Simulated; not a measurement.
**Te2Mo (layers cut from the bulk crystal): band gap by G0W0 on PBEsol**

Wanted: the gap of Te2Mo (layers cut from the bulk crystal) with a many-body correction, and the time that it takes.

Method: PBEsol, then G0W0 on it, plane waves, PAW.

## (1) The starting structure

The cell holds 12 atoms: 8 Te and 4 Mo. Its edges and angles: a = 3.518 Å, b = 3.518 Å, c = 76.300 Å, α = 90.0°, β = 90.0°, γ = 120.0°. It derives from Te2Mo. Regions: layer 1, 3 atoms (2 Te and 1 Mo); layer 2, 3 atoms (2 Te and 1 Mo); layer 3, 3 atoms (2 Te and 1 Mo); layer 4, 3 atoms (2 Te and 1 Mo). Vacuum lies along c.

The start is a generated structure, not a measured one. In the band run's own cell and settings the largest force is 0.12 eV/Å. Spin-orbit coupling is left out unless a step names it. The default PAW set here is soft_2. Its files were made with PBE. The Coulomb interaction is cut off across the vacuum.

## (2) Relaxing the structure

The structure is relaxed first.

This step: DFT, PBEsol-D3(BJ), plane waves, PAW.

File input.yaml:

```yaml
crystal:
  lattice:
    - [3.5182, 0.0, 0.0]
    - [-1.7591, 3.0468505756, 0.0]
    - [0.0, 0.0, 76.3]
  atoms:
    - { symbol: Te, position: [0.33333333, 0.66666667, 0.3390197346] }
    - { symbol: Mo, position: [0.66666667, 0.33333333, 0.3626448252] }
    - { symbol: Te, position: [0.33333333, 0.66666667, 0.3862699159] }
    - { symbol: Te, position: [0.66666667, 0.33333333, 0.4305898535] }
    - { symbol: Mo, position: [0.33333333, 0.66666667, 0.4542149441] }
    - { symbol: Te, position: [0.66666667, 0.33333333, 0.4778400348] }
    - { symbol: Te, position: [0.33333333, 0.66666667, 0.5221599652] }
    - { symbol: Mo, position: [0.66666667, 0.33333333, 0.5457850559] }
    - { symbol: Te, position: [0.33333333, 0.66666667, 0.5694101465] }
    - { symbol: Te, position: [0.66666667, 0.33333333, 0.6137300841] }
    - { symbol: Mo, position: [0.33333333, 0.66666667, 0.6373551748] }
    - { symbol: Te, position: [0.66666667, 0.33333333, 0.6609802654] }
  periodic: [true, true, false]
kpoints:
  mp_grid: { grid: [9, 9, 1] }
hamiltonian:
  xc: pbesol
  dispersion: d3bj
scf:
  occupations: { method: fermi_dirac, width: 0.02 }
relax:
  f_tol: 0.01
  max_steps: 100
  cell: {}
```

On the command line:

```console
> dft run input.yaml --threads 32 --pin off --max-ram 129024MiB --backend cuda --events-out ev --progress --plain --runs-dir out --devices 1 --max-vram 157GiB  # rebuilt from the run's record
```

Numbers of over 12 decimals in the logs are rounded to 6 here.

The log of the run:

```text
The last accepted step is kept in <dir> (removed where the run ends without a failure and the disk answers)
GPUs: using 1 of 1 available (devices: 1).
Engine: dft, aarch64-unknown-linux-gnu
Pseudopotentials: kind: paw
Pseudopotential: Te, paw, valence charge 16, recommended cutoff 420 eV (normal), Te.paw
Pseudopotential: Mo, paw, valence charge 14, recommended cutoff 420 eV (normal), Mo.paw
Functional definition: PBEsol
  exchange = pbesol_x
  correlation = pbesol_c
[...]
Crystal: 12 atoms, lattice volume = 817.892 Å³
Basis set: ecut = 420 eV, 15885 PW (Γ), exchange–correlation on 48×48×1024 points (8 copies of the dense FFT grid, shifted against one another)
Bands: 111, of which v1, the nominal top of the filled ones, is band 92 counted from 1 (91 counted from 0)
Symmetry: 12 space group operations
Space group: P-3m1 (ITA 164), of the structure as read, at distance tolerance 9.4e-5 Å
k-points: 12 of 81
Non-local potential: Te, projectors of the file, l = 0: 2, l = 1: 2, l = 2: 2, l = 3: 2
Non-local potential: Mo, projectors of the file, l = 0: 3, l = 1: 2, l = 2: 2, l = 3: 1
PAW form: soft (Blöchl's): semilocal exchange-correlation on the pseudo side does not see the compensation charge
PAW frozen core: Te, regenerated for the run's functional, and the local potential with it (the file was generated under x = pbe(κ = 0.804, μ = 0.219515), c = pbe(β = 0.066725))
PAW frozen core: Mo, regenerated for the run's functional, and the local potential with it (the file was generated under x = pbe(κ = 0.804, μ = 0.219515), c = pbe(β = 0.066725))
PAW one-centre angular grid: Te, 590 points (default); XC on 64 Gauss nodes
PAW one-centre angular grid: Mo, 590 points (default); XC on 64 Gauss nodes
Initial density: superposition of atomic densities (neutral atoms: chi_scale 0, normalization atom), corrected by the library's trained network
Initial wavefunctions: pseudopotential atomic-orbital guess
[...]
Functional: x = pbesol(κ = 0.804, μ = 0.123457), c = pbesol(β = 0.046)
SCF iter   1: F=—  HF=-74810.970491 eV  |F-HF|=—  |Δ(HF+E_count)|=         —  Δρ=3.33e-3  dr2=1.37e-1  ethr=1.77e-3  ⟨swp⟩=12.2  Hψ=7949  notcnv=0  defer=12
preconditioner: auto → Resta (q_TF=auto, 2.128 Å⁻¹)  ε∞=3.3  [insulator: Δε(μ)=0.829 eV  Ē_g=7.252 eV  σ=0.020 eV  W_gap=1.00  n_scr=128 (ndim 8)  ℏωp=11.0 eV  f_vac=0.628  D(μ)=0.00/eV (n_scr^D=0)  ε∞_Penn≈3.3  vacuum switching on, ρ_ref=3.8e-3 e/Å³]
SCF iter   2: F=—  HF=-74810.976274 eV  |F-HF|=—  |Δ(HF+E_count)|=   5.78e-3  Δρ=2.12e-3  dr2=1.87e-1  ethr=7.47e-5  ⟨swp⟩=4.2  Hψ=2707  notcnv=0  defer=136
[...]
SCF iter  10: F=-74810.969496 eV  HF=-74810.969496 eV  |F-HF|=1.78e-8  |Δ(HF+E_count)|=   3.60e-7  Δρ=1.31e-6  dr2=3.67e-8  ethr=5.43e-11  ⟨swp⟩=6.7  Hψ=5308  notcnv=0
SCF 1 converged in 10 iterations: F = -74810.969496 eV  dr2 = 3.67e-8
  greatest PAW one-centre occupation: 0.999 electrons in one spin orbital (limit 2), on the Mo atom at site 7 (counted from 0), in its partial waves of l = 0
relax step   1: F+E_penalty+E_count = -74810.96949566 eV  Δ(F+E_penalty+E_count) = +0.000e0 eV  max|allowed force component| = 2.499e-1 eV/Å  Δτ_max = 0.0000 Å  P = -12.568 N/m  Ω = 817.892 Å³  fix = [c, alpha, beta]  reactions: c -0.000 N/m  (10 SCF iters, dr2 threshold 1.00e-7 eV, accepted)
[...]
Crystal: 12 atoms, lattice volume = 741.041 Å³
Basis set: ecut = 420 eV, 14655 PW (Γ), exchange–correlation on 48×48×1024 points (8 copies of the dense FFT grid, shifted against one another)
[...]
iter 1 solved again at ethr=3.12e-4 eV; its pass at ethr=3.10e-3 eV (dr2=5.73e-1 eV) is discarded
SCF iter   1: F=—  HF=-74811.166837 eV  |F-HF|=—  |Δ(HF+E_count)|=         —  Δρ=6.34e-3  dr2=5.77e-1  ethr=3.12e-4  ⟨swp⟩=5.1  Hψ=8651  notcnv=0  defer=4
preconditioner: auto → Resta (q_TF=auto, 2.163 Å⁻¹)  ε∞=3.3  [insulator: Δε(μ)=0.521 eV  Ē_g=7.662 eV  σ=0.020 eV  W_gap=1.00  n_scr=52 (ndim 8)  ℏωp=11.6 eV  f_vac=0.630  D(μ)=0.00/eV (n_scr^D=0)  ε∞_Penn≈3.3  vacuum switching on, ρ_ref=4.3e-3 e/Å³]
SCF iter   2: F=—  HF=-74811.101035 eV  |F-HF|=—  |Δ(HF+E_count)|=   6.58e-2  Δρ=4.37e-3  dr2=3.45e-1  ethr=3.12e-4  ⟨swp⟩=5.4  Hψ=2502  notcnv=0  defer=10
[...]
SCF 2 converged in 9 iterations: F = -74811.060744 eV  dr2 = 1.18e-6
[...]
SCF 3 converged in 11 iterations: F = -74811.280690 eV  dr2 = 2.89e-7
[...]
SCF 4 converged in 9 iterations: F = -74811.302773 eV  dr2 = 8.86e-7
[...]
SCF 5 converged in 10 iterations: F = -74811.304146 eV  dr2 = 1.51e-8
[...]
SCF 6 converged in 16 iterations: F = -74811.304260 eV  dr2 = 2.42e-12
[...]
SCF 7 converged in 9 iterations: F = -74811.304353 eV  dr2 = 7.97e-10
[...]
SCF iter   8: F=—  HF=-74811.301640 eV  |F-HF|=—  |Δ(HF+E_count)|=   1.22e-9  Δρ=4.07e-8  dr2=3.61e-11  ethr=1.00e-12  ⟨swp⟩=1.2  Hψ=1414  notcnv=0
SCF iter   9: F=-74811.301640 eV  HF=-74811.301640 eV  |F-HF|=2.10e-9  |Δ(HF+E_count)|=   2.71e-9  Δρ=1.97e-8  dr2=8.24e-12  ethr=1.00e-12  ⟨swp⟩=16.8  Hψ=9041  notcnv=0
SCF 8 converged in 9 iterations: F = -74811.301640 eV  dr2 = 8.24e-12
relax step   8: F+E_penalty+E_count = -74811.30163986 eV  Δ(F+E_penalty+E_count) = +2.713e-3 eV  max|allowed force component| = 2.739e-3 eV/Å  Δτ_max = 0.0000 Å  P = +0.002 N/m  Ω = 780.336 Å³  fix = [c, alpha, beta]  reactions: c +0.000 N/m  stress off target by 1.92e-3 N/m on what of the cell is left free  SCF on the basis re-selected at this cell (its energy is not comparable with the rows above)  (9 SCF iters)
basis re-selected at this cell: Δ(F+E_penalty+E_count) = +2.713e-3 eV, ΔP = +0.001 N/m vs the last step (what re-selecting the basis moved, of the pressure what is left beyond the Pulay correction that the steps carried, after the strain that the cell walked since its last selection, with what the two solves' SCF thresholds leave and, on support functions, any second-order correction that the steps lacked; it is no m [...]
SCF converged after 9 iterations
Free energy (F): -74811.301640 eV
Harris-Foulkes:  -74811.301640 eV  (|F-HF|=2.10e-9)
Internal energy: -74811.301640 eV  (E = F + TS)
E sigma→0 (E₀):  -74811.301640 eV
Entropy (-TS):   -0.000000 eV (-0.000 meV/atom)
Fermi energy:    -4.277312 eV
--- Per-component energies (eV) ---
  E_band       = -5453.781979
  E_kinetic    = 3233.763954
  E_local      = -3092014.438060  (includes V_loc(G=0)·N_el)
  E_nonlocal   = -1877.743954
  E_hartree    = 1545297.051506
  E_xc         = -1726.667200
  E_vxc        = -1760.694422  (∫ρ·V_xc dr)
  E_paw        = -49257.793572  (= ΣΔE_a)
  E_vpaw       = -3628.772338  (= ΣTr[D̂ρ^β])
  E_aug_tail   = -0.001283  (compensation charges beyond the density's cutoff)
  E_ewald      = 1521536.844647
  E_disp       = -6.153395  (pairwise vdW)
  E_core_change = 3.835719  (= ΣΔE_core)
  E_smearing   = -0.000000  (= −TS)
  E_closure    = 0.000000  (closes the sum)
  Σ components = -74811.301640   (vs F -74811.301640, Δ=0.00e0)
--- Forces (eV/Å), atoms counted from 1 ---
  atom   1  Te    -0.00000000     0.00000000     0.00000960
  atom   2  Mo     0.00000000    -0.00000000     0.00116025
  atom   3  Te    -0.00000000     0.00000000     0.00060540
  atom   4  Te     0.00000000    -0.00000000    -0.00040324
  atom   5  Mo    -0.00000000     0.00000000    -0.00273939
  atom   6  Te    -0.00000000    -0.00000000    -0.00211501
  atom   7  Te     0.00000000     0.00000000     0.00211501
  atom   8  Mo     0.00000000    -0.00000000     0.00273939
  atom   9  Te    -0.00000000     0.00000000     0.00040324
  atom  10  Te     0.00000000    -0.00000000    -0.00060540
  atom  11  Mo    -0.00000000     0.00000000    -0.00116025
  atom  12  Te     0.00000000    -0.00000000    -0.00000960
  max |Σ_I F_I| component: 4.63e-18 eV/Å
--- 2D stress c σ (N/m, compression-positive) ---
        0.001920       0.000000       0.000000
        0.000000       0.001920       0.000000
        0.000000       0.000000       0.000000
  P = ½ c Tr σ = 0.0019 N/m
--- Band table (eV; the first three rows and the last of 12) ---
[... rows of the band table ...]
  the weakly bound empty levels are not read free of the cell's end (no_gap_told)
--- Relaxed structure (7 steps of the walk, 7 accepted, 1 SCFs on fresh bases) ---
  F+E_penalty+E_count = -74811.30163986 eV   max|allowed force component| = 2.739e-3 eV/Å   (the final SCF, on the basis selected at the relaxed cell)
  cell:  # Å, volume = 780.3363 Å³
    - [3.436476, 0.0, 0]
    - [-1.718238, 2.976075, 0]
    - [0, 0, 76.3]
  atoms:
    - { symbol: Te, position: [0.333333, 0.666667, 0.345130] }
    - { symbol: Mo, position: [0.666667, 0.333333, 0.368919] }
    - { symbol: Te, position: [0.333333, 0.666667, 0.392761] }
    - { symbol: Te, position: [0.666667, 0.333333, 0.432557] }
    - { symbol: Mo, position: [0.333333, 0.666667, 0.456341] }
    - { symbol: Te, position: [0.666667, 0.333333, 0.480127] }
    - { symbol: Te, position: [0.333333, 0.666667, 0.519873] }
    - { symbol: Mo, position: [0.666667, 0.333333, 0.543659] }
    - { symbol: Te, position: [0.333333, 0.666667, 0.567443] }
    - { symbol: Te, position: [0.666667, 0.333333, 0.607239] }
    - { symbol: Mo, position: [0.333333, 0.666667, 0.631081] }
    - { symbol: Te, position: [0.666667, 0.333333, 0.654870] }
```

Elapsed: 5.3 s, on 1 × NVIDIA GB200 with 32 threads of Arm Neoverse V2, shared host; peak memory 1.3 GiB.

Step by step:

```
step  energy less that of the first step (eV)  largest force component (eV/Å)  volume (Å³)
   1                                   0.0000                          0.2499       817.89
   2                                  -0.0912                          0.2062       741.04
   3                                  -0.3112                          0.1266       779.95
   4                                  -0.3333                          0.0223       779.41
   5                                  -0.3346                          0.0060       780.05
   6                                  -0.3348                          0.0107       780.29
   7                                  -0.3349                          0.0027       780.34
  8*                                  -0.3321                          0.0027       780.34
```

Relaxation steps marked * repeat the geometry before them on a plane-wave basis chosen anew for their cell, so energy and pressure can jump there.

The run keeps the 12 symmetry operations that it works with, so distortions that break them were not tested.

```
cell as run  before  after  change
      a (Å)   3.518  3.436  -2.3 %
      b (Å)   3.518  3.436  -2.3 %
```

The atoms that moved most (Å, along periodic axes as changes of fractional coordinates times the final cell, across vacuum about the mean position):

```
atom     dx     dy      dz  length
Te10  0.000  0.000  -0.495   0.495
 Te3  0.000  0.000   0.495   0.495
 Mo2  0.000  0.000   0.479   0.479
Mo11  0.000  0.000  -0.479   0.479
Te12  0.000  0.000  -0.466   0.466
 Te1  0.000  0.000   0.466   0.466
 Te7  0.000  0.000  -0.175   0.175
 Te6  0.000  0.000   0.175   0.175
```

The program's warnings for this run: band table not solved further.

## (3) Bands along the symmetry lines

Levels along a band path and on the mesh show where this functional puts the band edges.

This step: DFT, PBEsol, plane waves, PAW.

The cell differs from the one that the last finished run ended in (c 76.300 → 70.500 Å).

File input.yaml:

```yaml
crystal:
  lattice:
    - [3.4364759577, 0.0, 0.0]
    - [-1.7182379789, 2.9760754789, 0.0]
    - [0.0, 0.0, 70.5]
  atoms:
    - { symbol: Te, position: [0.3333333333, 0.6666666667, 0.3323886752] }
    - { symbol: Mo, position: [0.6666666667, 0.3333333333, 0.3581347587] }
    - { symbol: Te, position: [0.3333333333, 0.6666666667, 0.3839389242] }
    - { symbol: Te, position: [0.6666666667, 0.3333333333, 0.4270085572] }
    - { symbol: Mo, position: [0.3333333333, 0.6666666667, 0.4527494713] }
    - { symbol: Te, position: [0.6666666667, 0.3333333333, 0.4784922028] }
    - { symbol: Te, position: [0.3333333333, 0.6666666667, 0.5215077972] }
    - { symbol: Mo, position: [0.6666666667, 0.3333333333, 0.5472505287] }
    - { symbol: Te, position: [0.3333333333, 0.6666666667, 0.5729914428] }
    - { symbol: Te, position: [0.6666666667, 0.3333333333, 0.6160610758] }
    - { symbol: Mo, position: [0.3333333333, 0.6666666667, 0.6418652413] }
    - { symbol: Te, position: [0.6666666667, 0.3333333333, 0.6676113248] }
  periodic: [true, true, false]
kpoints:
  mp_grid: { grid: [6, 6, 1] }
  band_path:
    path:
      - [0, 0, 0]
      - [0.5, 0, 0]
      - [0.3333333333333, 0.3333333333333, 0]
      - [0, 0, 0]
    npoints: 6
hamiltonian:
  xc: pbesol
scf:
  occupations: { method: fermi_dirac, width: 0.02 }
  n_extra_bands: 8
output:
  eigenvalues: true
  forces: true
  stress: true
```

The log of the run:

```text
[...]
GPUs: using 1 of 1 available (devices: 1).
[...]
device memory: the entry about to start is reckoned to put 14.9 GiB on a device that reports 182.5 GiB free (of which the cap on the GPU budget leaves the run 157.0 GiB)
GPU FFT provider: cuFFT
GPU libraries: cuBLAS 13.8.1, cuFFT 12.4.0, cuSOLVER 12.3.2
GPU matrix products: emulated (plane waves: as basis.precision tells), large ones in fixed point in workspaces of 1.00 GiB
Crystal: 12 atoms, lattice volume = 721.018 Å³
Basis set: ecut = 420 eV, 13999 PW (Γ), exchange–correlation on 48×48×960 points (8 copies of the dense FFT grid, shifted against one another)
Bands: 100, of which v1, the nominal top of the filled ones, is band 92 counted from 1 (91 counted from 0)
Symmetry: 12 space group operations
[...]
k-points: 7 of 36
[...]
GPU buffer pool allocated for 276480 grid points (all kernels)
GPU transforms: local potential and band sums: pruned to the plane-wave sphere, on 24×24×480
[...]
SCF iter   1: F=—  HF=-74805.163005 eV  |F-HF|=—  |Δ(HF+E_count)|=         —  Δρ=3.88e-3  dr2=2.02e-1  ethr=1.77e-3  ⟨swp⟩=11.7  Hψ=4186  notcnv=0
[...]
SCF iter  12: F=-74805.150076 eV  HF=-74805.150076 eV  |F-HF|=2.57e-8  |Δ(HF+E_count)|=   1.27e-8  Δρ=9.03e-7  dr2=8.55e-9  ethr=5.43e-11  ⟨swp⟩=14.7  Hψ=3824  notcnv=0
SCF 1 converged in 12 iterations: F = -74805.150076 eV  dr2 = 8.55e-9
[...]
NSCF: frozen V_eff on 19 k-points
SCF converged after 12 iterations
Free energy (F): -74805.150076 eV
[...]
Internal energy: -74805.150076 eV  (E = F + TS)
E sigma→0 (E₀):  -74805.150076 eV
Entropy (-TS):   -0.000000 eV (-0.000 meV/atom)
Fermi energy:    -4.269786 eV
[...]
--- Forces (eV/Å), atoms counted from 1 ---
  atom   1  Te     0.00000000    -0.00000000    -0.11953292
  atom   2  Mo     0.00000000     0.00000000    -0.08569453
  atom   3  Te     0.00000000    -0.00000000    -0.04511108
  atom   4  Te     0.00000000     0.00000000     0.00769478
  atom   5  Mo     0.00000000    -0.00000000    -0.00492253
  atom   6  Te    -0.00000000     0.00000000    -0.01568583
  atom   7  Te     0.00000000    -0.00000000     0.01568583
  atom   8  Mo     0.00000000     0.00000000     0.00492253
  atom   9  Te     0.00000000    -0.00000000    -0.00769478
  atom  10  Te    -0.00000000     0.00000000     0.04511108
  atom  11  Mo    -0.00000000    -0.00000000     0.08569453
  atom  12  Te    -0.00000000     0.00000000     0.11953292
  max |Σ_I F_I| component: 4.16e-17 eV/Å
--- 2D stress c σ (N/m, compression-positive) ---
       10.043912       0.000000       0.000000
        0.000000      10.043912       0.000000
        0.000000       0.000000       0.000000
  P = ½ c Tr σ = 10.0439 N/m
--- Band table (eV; the first three rows and the last of 7) ---
[... rows of the band table ...]
```

Elapsed: 2 s, on 1 × NVIDIA GB200 with 32 threads; peak memory 1.3 GiB.

This step gave:

| Quantity | Value |
| --- | --- |
| filled bands | 92 |
| gap | 0.5515 eV |
| valence top at | k = (0.083, 0.000, 0.000) |
| conduction bottom at | k = (0.222, 0.222, 0.000) |
| least direct gap | 0.9937 eV |
| cell height | 70.5 Å |
| thickness between outer atoms | 23.63 Å |
| ionisation potential (top face) | 4.530 eV |
| electron affinity (top face) | 3.978 eV |

Over mesh and path the gap is 0.551 eV, from k = (0.083, 0.000, 0.000) to k = (0.222, 0.222, 0.000). The least direct gap found is 0.994 eV, at k = (0.333, 0.333, 0.000).

The electronic bands at the labelled points (eV, zero at the top of the highest nominally filled band):

```
  point  band 89  band 90  band 91  band 92  band 93  band 94  band 95  band 96
      Γ    -1.10    -0.06    -0.06    -0.05     2.90     2.90     2.93     2.93
halfway    -1.18    -1.17    -1.13    -1.05     1.09     1.21     1.40     1.58
      M    -0.73    -0.57    -0.39    -0.27     1.26     1.29     1.32     1.34
halfway    -0.77    -0.64    -0.50    -0.40     1.15     1.22     1.29     1.32
      K    -0.58    -0.49    -0.36    -0.23     0.76     0.98     0.98     0.99
halfway    -1.00    -0.90    -0.82    -0.77     0.59     0.78     1.03     1.32
      Γ    -1.10    -0.06    -0.06    -0.05     2.90     2.90     2.93     2.93
```

The electronic bands as a text plot (rows in eV):

```
    2.8 |++                                                    ++
    2.6 |  +++                                             ++++
    2.4 |  +++                                             ++++
    2.2 |
    2.0 |     ++++
    1.8 |     ++++                                     ++++
    1.6 |         +++                                  ++++
    1.4 |         ++++++++++++++++++           ++++++++++++
    1.2 |         ++++++++++++  ++++++     ++++
    1.0 |            +++            +++++++++++++++++++
    0.7 |                             +++++    ++++++++
    0.5 |                                      ++++++++
    0.3 |
    0.1 |
   -0.1 |*****                                             ******
   -0.3 |     ****      **********  *******                ****
   -0.5 |     ****      ***********************        ****
   -0.7 |     ****   *******************   ****************
   -0.9 |            ***                       ********
   -1.1 |************   ******                     **************
   -1.3 |            ***      **
   -1.5 |                                      ****
   -1.8 |                       **         ****
   -2.0 |                         *********
         Γ                   M           K                      Γ
```

(Continued in part 2 of 2.)

[Paths, hosts, dates, memory and timing lines, banners, echoed tables and standing remarks are left out of the program output.]

[Logs are printed without paths, hosts, clocks, repeated set-up lines and the standing remarks that a program may print on its own settings, such as how far it seeks lower states.]

[Runs of the session that timed out or met a known fault of the program may be left out.]

[Cells called generated may have been cut or substituted from an entry of the Crystallography Open Database or the Materials Project.]

[Hosts, paths, dates, database ids (printed as entryN), source tags and the programs' standing remarks are cut or masked in the printed files.]
